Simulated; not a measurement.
# Monolayer Bi2Te3: surface electronic structure, part 2 of 3

Aim: the bands that angle-resolved photoemission would see on monolayer Bi2Te3, and the vacuum level.

DFT, r2SCAN, plane-wave PAW, default files, scalar-relativistic (the session's first sound run).

So far, gap on the k-mesh (eV): step 2 (the crystal that the slab is cut from) 0.518.

**4. Bands by layer**

The main run: bands along the zone's path, the projected DOS and the planar potential.

input.yaml

```yaml
crystal:
  lattice:
    - [4.386, 0.0, 0.0]
    - [-2.193, 3.798387421, 0.0]
    - [0.0, 0.0, 22.5530903334]
  atoms:
    - { symbol: Te, position: [0.3333333333, 0.6666666667, 0.6667427614] }
    - { symbol: Bi, position: [0.0, 0.0, 0.5907819536] }
    - { symbol: Te, position: [0.6666666667, 0.3333333333, 0.5] }
    - { symbol: Bi, position: [0.3333333333, 0.6666666667, 0.4092180464] }
    - { symbol: Te, position: [0.0, 0.0, 0.3332572386] }
kpoints:
  mp_grid: { grid: [6, 6, 1] }
scf:
  occupations: { method: fermi_dirac, width: 0.02 }
  n_extra_bands: 11
hamiltonian:
  xc: r2scan
  pseudopotentials: { kind: paw }
output:
  forces: true
  write_potential: true
  volumetric_format: []
  efg: { contact_densities: true }
  dos:
    projected: true
    de: 0.05
    e_range: [-30, 12]
    method: { smearing: { sigma: 0.12, scheme: gaussian } }
  eigenstates:
    kpoints:
      - [0.33333333, 0.33333333, 0.0]
      - [0.31666667, 0.31666667, 0.0]
      - [0.3, 0.3, 0.0]
      - [0.28333333, 0.28333333, 0.0]
      - [0.26666667, 0.26666667, 0.0]
      - [0.25, 0.25, 0.0]
      # [... 40 more points ...]
      - [0.36666667, 0.26666667, 0.0]
      - [0.35, 0.3, 0.0]
    e_range: [-8.0, 6.0]
    unfold:
      supercell_matrix: [[1, 0, 0], [0, 1, 0], [0, 0, 1]]
      layers:
        axis: 3
        edges: [0.155898, 0.438382, 0.438482, 0.561518, 0.561618, 0.844102]
```

On the command line:

```console
> dft run input.yaml --threads 4 --pin off --max-ram 12288MiB --backend cpu --events-out ev --progress --plain --runs-dir out
```

Numbers of over 12 decimals in the logs are rounded to 6 here.

What it wrote:

```text
[...]
Crystal: 5 atoms, lattice volume = 375.728 Å³
Basis set: ecut = 500 eV, 9413 PW (Γ), exchange–correlation on 128×128×720 points (64 copies of the dense FFT grid, shifted against one another)
Bands: 50, of which v1, the nominal top of the filled ones, is band 39 counted from 1 (38 counted from 0)
Symmetry: 12 space group operations
[...]
k-points: 7 of 36
[...]
SCF iter   1: F=—  HF=-45807.834733 eV  |F-HF|=—  |Δ(HF+E_count)|=         —  Δρ=2.45e-3  dr2=1.27e-1  dr2_τ=6.08e-3  ethr=1.77e-3  ⟨swp⟩=10.3  Hψ=1734  notcnv=0  defer=1
[...]
SCF iter   7: F=-45807.843939 eV  HF=-45807.843939 eV  |F-HF|=1.16e-7  |Δ(HF+E_count)|=   5.67e-7  Δρ=4.11e-6  dr2=8.19e-8  dr2_τ=1.61e-9  ethr=1.28e-10  ⟨swp⟩=22.1  Hψ=3456  notcnv=0
SCF 1 converged in 7 iterations: F = -45807.843939 eV  dr2 = 8.19e-8
[...]
SCF converged after 7 iterations
Free energy (F): -45807.843939 eV
[...]
Internal energy: -45807.843939 eV  (E = F + TS)
E sigma→0 (E₀):  -45807.843939 eV
Fermi energy:    1.382781 eV
[...]
--- Forces (eV/Å), atoms counted from 1 ---
  atom   1  Te    -0.00000000     0.00000000     0.03603041
  atom   2  Bi    -0.00000000    -0.00000000     0.03547002
  atom   3  Te     0.00000000     0.00000000     0.00000000
  atom   4  Bi     0.00000000     0.00000000    -0.03547002
  atom   5  Te     0.00000000    -0.00000000    -0.03603041
  max |Σ_I F_I| component: 6.94e-18 eV/Å
[...]
atom   1  Te V_zz =    -6.141837   η = 0.0000   by run symmetry: allowed
            electrostatic potential = -8639.670379 V   contact ρ = 1467834.048639 e/Å³
  atom   2  Bi V_zz =    +2.240214   η = 0.0000   by run symmetry: allowed
            electrostatic potential = -17819.623817 V   contact ρ = 17899066.212331 e/Å³
  atom   3  Te V_zz =   +11.504003   η = 0.0000   by run symmetry: allowed
            electrostatic potential = -8639.834974 V   contact ρ = 1467821.882301 e/Å³
  atom   4  Bi V_zz =    +2.240214   η = 0.0000   by run symmetry: allowed
            electrostatic potential = -17819.623817 V   contact ρ = 17899066.212331 e/Å³
  atom   5  Te V_zz =    -6.141837   η = 0.0000   by run symmetry: allowed
            electrostatic potential = -8639.670379 V   contact ρ = 1467834.048639 e/Å³
--- Band table (eV; the first three rows and the last of 7) ---
  k-point 0: bands = [... 35 lower, -0.0452, 0.3169, 0.3637, 0.3637, 2.0255, 2.4559, 2.4559, 3.3956, ... 7 higher]
  k-point 1: bands = [... 35 lower, -0.5494, 0.3758, 0.4176, 0.7042, 2.4290, 2.8218, 2.9800, 3.7420, ... 7 higher]
  k-point 2: bands = [... 35 lower, -0.8549, -0.2380, 0.2553, 0.3413, 2.5633, 3.1554, 3.3847, 4.2576, ... 7 higher]
  k-point 6: bands = [... 35 lower, -1.5961, -0.4415, 0.3184, 0.3184, 2.9728, 3.5785, 3.5785, 4.9000, ... 7 higher]
```

Run time: 20 s. Hardware: 4 threads of AMD EPYC 9R14 (Zen 4), shared host; peak memory 1.7 GiB; 66 s of CPU time.

Numbers from this step:

```
free energy                                                         : -45807.8439 eV
share of occupied states in no projected shell                      : 0.0039 of the occupied states in the window
ionisation potential, upper face                                    : 5.632 eV
upper vacuum level less the lowest empty level (Kohn–Sham affinity) : 4.347 eV
ionisation potential, lower face                                    : 5.632 eV
gap on the path                                                     : 1.285 eV
```

A(k,E), total over k along the path and E. Zero: valence-band maximum.

Ten even steps from '0' (0.01 eV⁻¹) to '9' (5.26 eV⁻¹), each cell a mean:
```
555543100000000001354333354345
333333541000000012213455554433
000022125310001234543333211000
432111233564345553211111001234
346766554234543334455555566653
110012333664445553333322332001
000000001234443210000000000000
000000000000000000000000000000
000000012211001111000000000000
444345554578887765553222233445
234543334557985223335666655422
211001345588788865432111111112
122333466653334674345555433111
543356534310001225655422234555
346532242000000021133466664333
542235410000000001211111124555
345420000000000000022100012333
000000000000000000000122221000
000000000000000000000000000000
000000000000000000000000000000
000000000000000000000000000000
000000000000000000000000000000
```
Columns: k along the path (Å⁻¹) from 0 to 2.26; rows upwards: E (eV) from -7.02 to 4.90.

A(k,E), top over k along the path and E. Zero: valence-band maximum.

Ten even steps from '0' (0.00 eV⁻¹) to '9' (2.22 eV⁻¹), each cell a mean:
```
444432000000000000233222233234
222222430000000002112344443322
000012114210000233443222211000
432111222454344442211000001234
346665554224443334445555556653
110012333554445543322222322001
000000001124443210000000000000
000000000000000000000000000000
000000011110001111000000000000
333234443456666653332211122333
123432223447985213234455443321
210001234587578765432111110012
122333355542223564345555433111
543356533210000214544322234555
335431132000000011123355553333
321123310000000001200111123333
333310000000000000011100001222
000000000000000000000011111000
000000000000000000000000000000
000000000000000000000000000000
000000000000000000000000000000
000000000000000000000000000000
```
Columns: k along the path (Å⁻¹) from 0 to 2.26; rows upwards: E (eV) from -7.02 to 4.90.

A(k,E), middle over k along the path and E. Zero: valence-band maximum.

Ten even steps from '0' (0.00 eV⁻¹) to '9' (1.55 eV⁻¹), each cell a mean:
```
666543100000000001476433465356
233333551000000013213566654432
000023125310001334544333211000
321111232454345553211000001223
224443333224543323333333344332
000001122443334332222222221000
000000001124442110000000000000
000000000000000000000000000000
000000012210001111000000000000
655456654689998886664322234566
235654445545554123446777876532
321001233368887632221111111123
011112444664445685212222221000
221245325410001325766422212222
125521363000000022133467763211
863247510000000002311111125679
456631000000000000033211112444
000000000000000000000233332100
000000000000000000000000000000
000000000000000000000000000000
000000000000000000000000000000
000000000000000000000000000000
```
Columns: k along the path (Å⁻¹) from 0 to 2.26; rows upwards: E (eV) from -7.02 to 4.90.

Peaks of A(k,E) at the labelled points: for each region the eleven nearest the zero at most, each over 6 % of that point's highest, and the highest may be left out; weight and spread sum the levels within three half widths or 0.3 eV, so near peaks share levels. Peaks of the spectral function, the first 40 of 84 rows:

```
point  weight on  E (eV)  A (1/eV)  weight near the peak  rms spread of levels (eV)
    K      total   -4.14     3.473                     1                          0
    K      total   -3.64     6.616                     2                          0
    K      total   -3.08     3.511                     1                          0
    K      total    -2.3     6.509                     2                          0
    K      total   -1.14     3.366                     1                          0
    K      total   -0.38     6.452                     2                          0
    K      total    2.28     3.363                     1                          0
    K      total    2.88     6.486                     2                          0
    K      total     4.2     3.391                     1                          0
    K      total    4.82     6.439                     2                          0
    K        top   -4.14     1.248                 0.368                          0
    K        top   -3.64     1.612                 0.473                          0
    K        top   -3.08     1.617                 0.477                          0
    K        top    -2.3     2.839                 0.876                          0
    K        top   -1.14     1.063                 0.314                          0
    K        top   -0.38     2.033                 0.629                          0
    K        top    2.28     1.458                 0.437                          0
    K        top    2.88     2.546                 0.784                          0
    K        top     4.2     1.237                 0.367                          0
    K        top    4.82     2.088                 0.647                          0
    K     middle   -4.14     0.975                 0.264                          0
    K     middle   -3.64     3.389                 1.053                          0
    K     middle   -3.08     0.277                 0.047                          0
    K     middle    -2.3     0.827                 0.247                          0
    K     middle   -1.14     1.238                 0.372                          0
    K     middle   -0.38     2.385                 0.742                          0
    K     middle    2.28     0.445                 0.126                          0
    K     middle    2.88     1.391                  0.43                          0
    K     middle     4.2     0.913                 0.266                          0
    K     middle    4.82     2.258                 0.705                          0
    Γ      total   -1.72     3.603                     1                          0
    Γ      total   -1.18     7.541                     4                      0.134
    Γ      total   -0.92     8.279                     5                      0.173
    Γ      total   -0.36     9.621                     3                      0.022
    Γ      total    1.32     3.624                     1                          0
    Γ      total    1.76     6.648                     2                          0
    Γ      total    2.74     9.003                     3                      0.028
    Γ        top   -1.72     1.017                 0.272                          0
    Γ        top   -1.18     2.459                 1.553                      0.131
    Γ        top   -0.92     3.701                 1.993                      0.164
```

The DOS has structure finer than the step of the table below, so its rows give means over 1 eV, whole bins alone (the curve runs from -25.3 to 6.45 eV). Peaks (eV: height): total -23.4: 84.3; Te 5p -2.3: 3.74, -1.8: 4.76, -0.9: 5.18, -0.3: 8.10; Te 5s -10.3: 5.63, -9.8: 2.04, -9.5: 1.88, -8.8: 1.52; Bi 6p -1.8: 2.64, 2.2: 3.14, 2.6: 4.31, 3.8: 2.41; Bi 6s -12.3: 1.46, -11.2: 2.29, -9.5: 1.20, -8.8: 1.14.

The DOS by E, zero at the valence-band maximum; means over each step; values in states/eV/cell:

```
E (eV)   total    Te 5p    Te 5s    Bi 6p    Bi 6s    Bi 5d
   -24    4.71  0.00372  0.00179   1.7e-4   8.0e-6     4.71
   -23    15.3   0.0108  0.00464   5.3e-4   2.2e-5     15.3
   -22       0        0        0        0        0        0
   -21       0        0        0        0        0        0
   -20       0        0        0        0        0        0
   -19       0        0        0        0        0        0
   -18       0        0        0        0        0        0
   -17       0        0        0        0        0        0
   -16       0        0        0        0        0        0
   -15       0        0        0        0        0        0
   -14       0        0        0        0        0        0
   -13   0.483   0.0253    0.200   0.0182    0.239        0
   -12    1.90    0.135    0.703    0.119    0.941   5.8e-4
   -11    2.36    0.121     1.07    0.184    0.973  0.00157
   -10    2.83   0.0645     2.03    0.260    0.459  0.00358
    -9    2.02   0.0994     1.05    0.105    0.754  0.00115
    -8   0.396   0.0182    0.206  0.00968    0.162        0
    -7  0.0182   9.6e-4  0.00996   4.3e-6  0.00725        0
    -6       0        0        0        0        0        0
    -5  0.0789   0.0415  0.00215   0.0347   4.5e-6        0
    -4    1.82    0.976   0.0376    0.785  0.00460   5.6e-4
    -3    3.91     2.22   0.0921     1.53   0.0358  0.00167
    -2    4.96     3.04    0.162     1.67   0.0435  0.00273
    -1    3.82     3.31   0.0236    0.356   0.0829  0.00490
     0    3.41     3.03   0.0120   0.0865    0.230  0.00324
     1  0.0611  0.00612   0.0109   0.0413   6.3e-4        0
     2    3.46     1.15    0.144     2.00   0.0231   8.7e-4
     3    3.78     1.48    0.121     1.98   0.0226   7.4e-4
     4    3.39     1.29   0.0481     1.64  0.00508   1.2e-4
     5    2.85    0.659   0.0247    0.717  0.00118        0
```

Simulated valence spectra by photon energy, shown to 13 eV, since a deeper line would dwarf them at some energies; the 100 % can be that line's tail at the edge; this run's widths, added to any smearing of the DOS itself: Gaussian 0.35 eV, Lorentzian 0.1 eV plus 0.08 an eV of depth. The intensity by binding energy, zero at the valence-band maximum; values in % of the maximum within 13 eV:

```
binding energy (eV)  21.2 eV  60 eV  1486.7 eV  2984.3 eV  9251.7 eV
                 -1     1.85   10.9       2.82       2.95       2.98
                  0     46.3   46.3       47.1       47.4       48.3
                  1     62.1   65.3       59.3       59.7       59.5
                  2     78.2   99.3       67.9       72.7       84.4
                  3     61.4   82.8       52.2       56.8       67.7
                  4     27.2   45.8       23.8       26.2       31.5
                  5     4.65   22.0       6.31       6.93       8.22
                  6     1.51   20.9       4.59       5.09       6.33
                  7     1.21   24.7       6.48       7.33       10.3
                  8     2.38   36.6       15.7       18.2       29.4
                  9     5.31   61.5       34.8       40.7       68.3
                 10     5.95   82.4       45.9       53.2       88.2
                 11     4.11   75.2       40.9       47.9       80.4
                 12        -   66.7       31.2       36.7       61.1
```

Maxima picked by a test of local sharpness, so broad peaks and shoulders can be missing; peaks within 0.45 eV of a curve's cut are left out. Valence peaks, by row:

```
photon energy (eV)  binding energy (eV)  height (% of the maximum within 13 eV)  main shell  its share (%)
              21.2                2.971                                   61.72       Te 5p          60.03
              21.2                1.921                                   79.16       Te 5p          65.47
              21.2               0.3714                                     100       Te 5p          95.21
                60                23.42                                    5345       Bi 5d          99.99
                60                10.37                                   88.65       Te 5s          53.27
                60                2.971                                   83.18       Bi 6p          47.26
                60                1.971                                     100       Bi 6p          43.73
                60               0.3714                                   89.18       Te 5p          73.62
              1487                23.42                                   542.8       Bi 5d          99.94
              1487                10.37                                   49.16       Te 5s          72.69
              1487                2.971                                   52.55       Te 5p          66.82
              1487                1.921                                   68.69       Te 5p          71.07
              1487               0.3714                                     100       Te 5p          90.45
              2984                23.42                                   572.1       Bi 5d          99.94
              2984                10.37                                   56.91       Te 5s          70.97
              2984                2.971                                   57.13       Te 5p          59.69
              2984                1.921                                   73.53       Te 5p          64.43
              2984               0.3714                                     100       Te 5p          87.88
              9252                23.42                                   405.4       Bi 5d          99.86
              9252                10.37                                   93.89       Te 5s          71.02
              9252                2.971                                   68.05       Te 5p          44.62
              9252                1.921                                   85.14       Te 5p          49.52
              9252               0.3214                                     100       Te 5p          77.66
```

From the valence-band maximum. Table of planar mean, electrostatic potential by z:

```
z (Å)  planar mean, electrostatic potential (eV)
    0                                       5.63
    1                                       5.63
    2                                       5.63
    3                                       5.63
    4                                       5.63
    5                                       5.60
    6                                       5.01
    7                                      0.345
    8                                      -1.41
    9                                      -9.33
   10                                      -1.64
   11                                       1.14
   12                                     -0.782
   13                                      -8.07
   14                                      -4.21
   15                                       2.01
   16                                       2.56
   17                                       5.46
   18                                       5.62
   19                                       5.63
   20                                       5.63
   21                                       5.63
   22                                       5.63
```

Table of broadened DOS, unweighted empty DOS by E, zero at the valence-band maximum; read off at these points:

E (eV), broadened DOS, unweighted empty DOS (states/eV/cell) and a bar:
```
    -0.95       0.00 
    -0.65       0.00 
    -0.35       0.00 
    -0.05       0.00 
     0.05       0.00 
     0.35       0.00 
     0.65       0.00 
     0.95       0.03 
     1.35       0.42 ##
     1.65       1.82 #########
     1.95       3.58 ##################
     2.25       4.64 ########################
     2.55       5.83 ##############################
     2.65       5.71 #############################
     2.95       3.49 ##################
     3.25       2.28 ############
     3.55       2.77 ##############
     3.95       3.10 ################
     4.25       3.42 ##################
     4.55       3.49 ##################
     4.75       3.59 ##################
     4.85       3.58 ##################
     5.25       2.32 ############
     5.55       2.44 #############
     5.85       2.11 ###########
```

Recipe: projected DOS times atomic cross section and asymmetry factor (linear light, 0° from the polarisation), occupied states only, Fermi edge at 300 K, a Lorentzian width of 0.1 eV growing by 0.08 eV per eV of binding energy, and a resolution of 0.35 eV. Each atom is damped by exp[−depth/(λ cos θ)], θ = 0° from the normal, λ from the universal curve. Curves are cut 10 eV under the photon energy, above any shell that the free atom's threshold puts out of reach, or at the lower edge of the window: 11.2 eV at 21.2 eV, 25.4 eV at 60 eV, 25.4 eV at 1486.7 eV, 25.4 eV at 2984.3 eV and 25.4 eV at 9251.7 eV. Matrix elements of the solid and inelastic losses aren't modelled, nor non-dipole terms, which matter above 3 keV.

How the area divides among the shells (%):

```
shell  21.2 eV  60 eV  1486.7 eV  2984.3 eV  9251.7 eV
Te 5s      0.3    1.1        6.3        6.7       12.8
Te 5p     70.1    0.9       10.0        9.1        9.5
Bi 6s      2.7    0.1        2.7        3.4        8.2
Bi 6p     26.9    0.8        2.1        2.8        5.5
Bi 5d      0.0   97.1       78.8       78.0       64.1
```

(Part 2 of 3 ends here.)

[Logs are printed without paths, hosts, clocks, repeated set-up lines and the standing remarks that a program may print on its own settings, such as how far it seeks lower states.]

[Hosts, paths, dates, database ids (printed as entryN), source tags and the programs' standing remarks are cut or masked in the printed files.]

[Maps of the electrostatic potential energy from the program leave out the sawtooth potential of an applied field or a dipole correction, so their vacuum need not be flat; work functions include it.]
